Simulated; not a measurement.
# The gap of SiC (P6_3mc): a ladder of methods and an error budget, part 3 of 3

The study climbs from cheap functionals to G0W0 on SiC (P6_3mc) and then asks what each convergence step is worth.

Density functionals, hybrids, G0W0, plane waves, PAW. Known limits of the many-body steps: not at the basis limit.

So far. Step 9 (G0W0, 6×6×2 mesh, 907 empty bands, screening to 180 eV): Against the run with 6×6×2 mesh, 421 empty bands, screening to 108 eV, the gap moves by +0.15 eV. Step 10 (G0W0@r2SCAN, 6×6×1 mesh, 421 empty bands, screening to …): Against the run with 6×6×2 mesh, 421 empty bands, screening to 108 eV, the gap moves by +0.004 eV.

In doubt: masses and optical values from hybrid runs of this build are listed as unsure (steps 11, 14), which bears on the screening that GW takes from such a start.

## Step 11: G0W0@HSE06, 6×6×2 mesh, 907 empty bands, screening to 180 eV

One-shot GW remembers its start. Another functional's orbitals and levels show by how much. Bands and cutoff differ from the step before, so it is read against an earlier run that matches them.

This step: G0W0 on HSE06, plane waves, PAW.

File input.yaml:

```yaml
crystal:
  lattice:
    - [3.079, 0.0, 0.0]
    - [-1.5395, 2.6664922183, 0.0]
    - [0.0, 0.0, 20.146]
  atoms:
    - { symbol: Si, position: [0.3333333333, 0.6666666667, 0.25] }
    - { symbol: Si, position: [0.6666666667, 0.3333333333, 0.75] }
    - { symbol: Si, position: [0.3333333333, 0.6666666667, 0.625] }
    - { symbol: Si, position: [0.6666666667, 0.3333333333, 0.125] }
    - { symbol: Si, position: [0.0, 0.0, 0.0] }
    - { symbol: Si, position: [0.0, 0.0, 0.5] }
    - { symbol: Si, position: [0.3333333333, 0.6666666667, 0.875] }
    - { symbol: Si, position: [0.6666666667, 0.3333333333, 0.375] }
    - { symbol: C, position: [0.3333333333, 0.6666666667, 0.969] }
    - { symbol: C, position: [0.6666666667, 0.3333333333, 0.469] }
    - { symbol: C, position: [0.0, 0.0, 0.094] }
    - { symbol: C, position: [0.0, 0.0, 0.594] }
    - { symbol: C, position: [0.3333333333, 0.6666666667, 0.344] }
    - { symbol: C, position: [0.6666666667, 0.3333333333, 0.844] }
    - { symbol: C, position: [0.3333333333, 0.6666666667, 0.719] }
    - { symbol: C, position: [0.6666666667, 0.3333333333, 0.219] }
kpoints:
  mp_grid: { grid: [6, 6, 2] }
hamiltonian:
  xc: hse06
scf:
  occupations: { method: fixed }
gw:
  n_empty_bands: 907
  ecut_chi: 180.0
  qp_bands: [v4, c4]
  qp_kpoints: band_edges
  screening: { model: contour_deformation }
```

Command:

```console
> dft run input.yaml --threads 3 --pin off --max-ram 92160MiB --backend cuda --events-out ev --progress --plain --runs-dir out --devices 1 --max-vram 13GiB  # rebuilt from the run's record
```

Numbers of over 12 decimals in the logs are rounded to 6 here.

What it wrote:

```text
GPUs: using 1 of 1 available (devices: 1).
[...]
GPU FFT provider: cuFFT
GPU libraries: cuBLAS 13.8.2, cuFFT 12.4.0, cuSOLVER 12.3.4
Crystal: 16 atoms, lattice volume = 165.401 Å³
Basis set: ecut = 420 eV, 3211 PW (Γ)
Bands: 48, of which v1, the nominal top of the filled ones, is band 32 counted from 1 (31 counted from 0)
Symmetry: 12 space group operations
[...]
k-points: 14 of 72
[...]
0    35     15.7500    -8.8482    -4.7646   -13.7250  0.8213    15.8623    15.8622  root
     0    36     16.0231    -8.7022    -4.8266   -13.6389  0.8195    16.1332    16.1331  root
[...]
13    33     13.5017    -6.7459    -4.2436   -11.0669  0.8334    13.5792    13.5791  root
    13    34     13.5017    -6.7459    -4.2436   -11.0669  0.8334    13.5792    13.5791  root
    13    35     13.8997    -7.0596    -4.3468   -11.4944  0.8315    13.9878    13.9877  root
    13    36     13.8997    -7.0596    -4.3468   -11.4944  0.8315    13.9878    13.9877  root
[key lines of the parts left out:]
Free energy (F): -7102.305699 eV
Fermi energy:    8.920275 eV
```

Run time: 3.5 min. Hardware: 1 × NVIDIA H100 80GB HBM3 (shared by 6 runs) with 3 threads of AMD EPYC 7R13 (Zen 3), shared host; peak memory 4.2 GiB; 4.6 min of CPU time.

This step gave:

| Property | Result |
| --- | --- |
| bands summed | 939 |
| RPA ε∞ on this mesh (eigenvalues) | 5.627, 5.745, 5.745 |
| plane waves in the screening matrix | 927 |
| G0W0 gap on the mesh | 3.028 eV |
| k of the valence top | 0, 0, 0 |
| k of the conduction bottom | 0, -0.5, 0 |
| starting gap on the mesh | 2.658 eV |
| least direct G0W0 gap on the computed points | 4.246 eV |

Against the run with 6×6×2 mesh, 907 empty bands, screening to 180 eV on r2SCAN, the gap moves by +0.21 eV, while the start moved by +0.52 eV.

## Step 12: G0W0@r2SCAN, 6×6×2 mesh, 907 empty bands, screening to 180 eV, plasmon pole

A plasmon pole stands in for the full frequency dependence of the screening; this run shows what that costs in accuracy.

This step: G0W0 on r2SCAN, plane waves, PAW.

input.yaml, as its differences from that of step 11:

```diff
@@ -25,3 +25,3 @@
 hamiltonian:
-  xc: hse06
+  xc: r2scan
 scf:
@@ -33,2 +33,2 @@
   qp_kpoints: band_edges
-  screening: { model: contour_deformation }
+  screening: { model: godby_needs }
```

What it wrote:

```text
GPUs: using 1 of 1 available (devices: 1).
[...]
GPU FFT provider: cuFFT
GPU libraries: cuBLAS 13.8.2, cuFFT 12.4.0, cuSOLVER 12.3.4
Crystal: 16 atoms, lattice volume = 165.401 Å³
Basis set: ecut = 500 eV, 4225 PW (Γ), exchange–correlation on 96×96×600 points (64 copies of the dense FFT grid, shifted against one another)
Bands: 48, of which v1, the nominal top of the filled ones, is band 32 counted from 1 (31 counted from 0)
[...]
0    36     15.8485    -8.7899    -4.8487   -13.9269  0.8151    16.1372    16.1367  root
[...]
13    33     13.4352    -6.8567    -4.2201   -11.2466  0.8274    13.6051    13.6049  root
    13    34     13.4352    -6.8567    -4.2201   -11.2466  0.8274    13.6051    13.6049  root
    13    35     13.8145    -7.1511    -4.3326   -11.6791  0.8258    14.0101    14.0099  root
    13    36     13.8145    -7.1511    -4.3326   -11.6791  0.8258    14.0101    14.0099  root
[key lines of the parts left out:]
SCF converged after 8 iterations
Free energy (F): -7130.633318 eV
Fermi energy:    9.404770 eV
```

Run time: 2.8 min. Hardware: 1 × NVIDIA H100 80GB HBM3 (shared by 6 runs) with 3 threads; peak memory 8.8 GiB.

Numbers from this step:

```
bands summed                                 : 939
plasmon-pole fit frequency                   : 23.10 eV
RPA ε∞ on this mesh (eigenvalues)            : 6.158, 6.313, 6.313
plane waves in the screening matrix          : 927
G0W0 gap on the mesh                         : 2.745 eV
k of the valence top                         : 0, 0, 0
k of the conduction bottom                   : 0, -0.5, 0
starting gap on the mesh                     : 2.136 eV
least direct G0W0 gap on the computed points : 3.960 eV
```

Against the run with 6×6×2 mesh, 907 empty bands, screening to 180 eV, the gap moves by −0.07 eV.

## Step 13: G0W0@r2SCAN, 6×6×2 mesh, 1344 empty bands, screening to 234 eV, hard PAW files

Other atomic data (hard PAW) test the pseudisation: the cutoff goes from 500 to 820 eV, with the same valence electrons. Bands and screening cutoff change too, so the step is no clean test of the files.

input.yaml, as its differences from that of step 12:

```diff
@@ -26,2 +26,3 @@
   xc: r2scan
+  pseudopotentials: { kind: paw, source: dft }
 scf:
@@ -29,6 +30,6 @@
 gw:
-  n_empty_bands: 907
-  ecut_chi: 180.0
+  n_empty_bands: 1344
+  ecut_chi: 234.0
   qp_bands: [v4, c4]
   qp_kpoints: band_edges
-  screening: { model: godby_needs }
+  screening: { model: contour_deformation }
```

What it wrote:

```text
GPUs: using 1 of 1 available (devices: 1).
[...]
GPU FFT provider: cuFFT
GPU libraries: cuBLAS 13.8.2, cuFFT 12.4.0, cuSOLVER 12.3.4
Crystal: 16 atoms, lattice volume = 165.401 Å³
Basis set: ecut = 820 eV, 8801 PW (Γ), exchange–correlation on 120×120×768 points (64 copies of the dense FFT grid, shifted against one another)
Bands: 48, of which v1, the nominal top of the filled ones, is band 32 counted from 1 (31 counted from 0)
[...]
0    36     15.8803    -8.7282    -4.9790   -13.8820  0.8085    16.0554    16.0551  root
[...]
13    33     13.4689    -6.7491    -4.3317   -11.1929  0.8235    13.5812    13.5811  root
    13    34     13.4689    -6.7491    -4.3317   -11.1929  0.8235    13.5812    13.5811  root
    13    35     13.8488    -7.0365    -4.4477   -11.6215  0.8215    13.9861    13.9860  root
    13    36     13.8488    -7.0365    -4.4477   -11.6215  0.8215    13.9861    13.9860  root
[key lines of the parts left out:]
SCF converged after 11 iterations
Free energy (F): -7135.736664 eV
Fermi energy:    9.432913 eV
```

Wall time 4.9 min (1 × NVIDIA H100 80GB HBM3 (shared by 6 runs) with 3 threads); peak memory 8.5 GiB.

This step gave:

- bands summed: 1376
- RPA ε∞ on this mesh (eigenvalues): 6.150, 6.304, 6.304
- plane waves in the screening matrix: 1335
- G0W0 gap on the mesh: 2.871 eV
- k of the valence top: 0, 0, 0
- k of the conduction bottom: 0, -0.5, 0
- starting gap on the mesh: 2.142 eV
- least direct G0W0 gap on the computed points: 4.099 eV

Against the run with 6×6×2 mesh, 907 empty bands, screening to 180 eV, the gap moves by +0.06 eV.

## Step 14: G0W0@PBE0, 6×6×2 mesh, 907 empty bands, screening to 180 eV

This step: G0W0 on PBE0, plane waves, PAW.

input.yaml, as its differences from that of step 13:

```diff
@@ -25,4 +25,3 @@
 hamiltonian:
-  xc: r2scan
-  pseudopotentials: { kind: paw, source: dft }
+  xc: pbe0
 scf:
@@ -30,4 +29,4 @@
 gw:
-  n_empty_bands: 1344
-  ecut_chi: 234.0
+  n_empty_bands: 907
+  ecut_chi: 180.0
   qp_bands: [v4, c4]
```

What it wrote:

```text
GPUs: using 1 of 1 available (devices: 1).
[...]
GPU FFT provider: cuFFT
GPU libraries: cuBLAS 13.8.2, cuFFT 12.4.0, cuSOLVER 12.3.4
Crystal: 16 atoms, lattice volume = 165.401 Å³
Basis set: ecut = 420 eV, 3211 PW (Γ)
Bands: 48, of which v1, the nominal top of the filled ones, is band 32 counted from 1 (31 counted from 0)
Symmetry: 12 space group operations
[...]
k-points: 14 of 72
[...]
0    35     16.1174    -8.8437    -4.6620   -13.3600  0.8299    15.9718    15.9717  root
     0    36     16.3906    -8.6969    -4.7209   -13.2728  0.8285    16.2456    16.2455  root
[...]
13    33     13.8602    -6.7277    -4.1599   -10.6981  0.8415    13.6709    13.6707  root
    13    34     13.8602    -6.7277    -4.1599   -10.6981  0.8415    13.6709    13.6707  root
    13    35     14.2599    -7.0494    -4.2585   -11.1311  0.8397    14.0833    14.0831  root
    13    36     14.2599    -7.0494    -4.2585   -11.1311  0.8397    14.0833    14.0831  root
[key lines of the parts left out:]
Free energy (F): -7104.158041 eV
Fermi energy:    8.547298 eV
```

The job ended after 3.7 min (1 × NVIDIA H100 80GB HBM3 (shared by 6 runs) with 3 threads; peak memory 4.1 GiB; 5.2 min of CPU time).

This step gave:

| Item | Value |
| --- | --- |
| bands summed | 939 |
| RPA ε∞ on this mesh (eigenvalues) | 5.234, 5.323, 5.323 |
| plane waves in the screening matrix | 927 |
| G0W0 gap on the mesh | 3.193 eV |
| k of the valence top | 0, 0, 0 |
| k of the conduction bottom | 0, -0.5, 0 |
| starting gap on the mesh | 3.379 eV |
| least direct G0W0 gap on the computed points | 4.423 eV |

Against the run with 6×6×2 mesh, 907 empty bands, screening to 180 eV on HSE06, the gap moves by +0.16 eV, while the start moved by +0.72 eV.

## Step 15: The ladder

Times are wall times on 1 × NVIDIA H100 80GB HBM3 (shared by 6 runs) with 3 threads of AMD EPYC 7R13 (Zen 3), shared host, good to a factor of about two. G0W0 rows are gaps on the mesh, lowered by the amount that the mesh misses the start's edges, a rough step that assumes the same correction there.

| level | gap (eV) | least direct gap (eV) | time |
| --- | --- | --- | --- |
| r2SCAN | 2.14 | 3.29 | 17 s |
| LDA | 1.74 | 2.83 | 4.4 s |
| HSE06 | 2.66 | 3.86 | 39 s |
| PBE0 | 3.38 | 4.59 | 45 s |
| G0W0@r2SCAN (149 empty bands) | 2.41 | - | 39 s |
| G0W0@r2SCAN (421 empty bands) | 2.67 | - | 57 s |
| G0W0@r2SCAN (907 empty bands) | 2.81 | - | 2.9 min |
| G0W0@r2SCAN (421 empty bands, 6×6×1) | 2.67 | - | 22 s |
| G0W0@HSE06 (907 empty bands) | 3.03 | - | 3.5 min |
| G0W0@r2SCAN (907 empty bands, plasmon pole) | 2.75 | - | 2.8 min |
| G0W0@r2SCAN (1344 empty bands, hard PAW) | 2.87 | - | 4.9 min |
| G0W0@PBE0 (907 empty bands) | 3.19 | - | 3.7 min |

## Step 16: Adding up the best estimate

| term | eV | running total (eV) |
| --- | --- | --- |
| G0W0 on the mesh, top rung | 2.814 | 2.814 |
| to the limit, by a line in one over the bands through the two top rungs | +0.136 | 2.950 |

Changes that are not added in, each against a run with equal bands and cutoff:

| change | eV |
| --- | --- |
| the coarser 6×6×1 mesh (change of the correction alone) | +0.004 |
| start HSE06 | +0.21 |
| plasmon pole in place of full frequency | −0.07 |
| start PBE0 | +0.38 |

## Step 17: Results

```yaml
r2scan_gap: 2.14 eV, indirect
hse06: 2.66 eV
pbe0: 3.38 eV
g0w0_top_rung_on_the_mesh: 2.81 eV
best_estimate_g0w0_r2scan: 2.95 eV
gw_settings_of_the_top_rung: 6×6×2 mesh, 907 empty bands, screening to 180 eV
known_limits: one-shot GW, static lattice
```

What this shows: The best estimate for G0W0@r2SCAN is 2.95 eV, indirect by r2SCAN, against 2.14 eV at the start. The pair of rungs below gives a limit −0.11 eV away. On hard PAW files with 1376 bands the gap on the mesh is 2.87 eV, against a limit of 2.95 eV on default PAW files; that run is itself short of its own limit, so the pair doesn't isolate the files. Of the changes left open the largest, +0.38 eV, comes from starting at PBE0. Among the functionals HSE06 comes nearest: −0.29 eV from the estimate. That ranking leans on the start chosen for G0W0. The RPA ε∞ on the GW mesh averages 6.3 against 6.6 from perturbation theory, which takes a denser mesh of its own and holds the xc response as well. All runs took 23 min, 87 % of it in G0W0.

[Paths, hosts, dates, memory and timing lines, banners, echoed tables and standing remarks are left out of the program output.]

[Logs are printed without paths, hosts, clocks, repeated set-up lines and the standing remarks that a program may print on its own settings, such as how far it seeks lower states.]

[Runs of the session that timed out or met a known fault of the program may be left out.]

[Cells called generated may have been cut or substituted from an entry of the Crystallography Open Database or the Materials Project.]

[Hosts, paths, dates, database ids (printed as entryN), source tags and the programs' standing remarks are cut or masked in the printed files.]
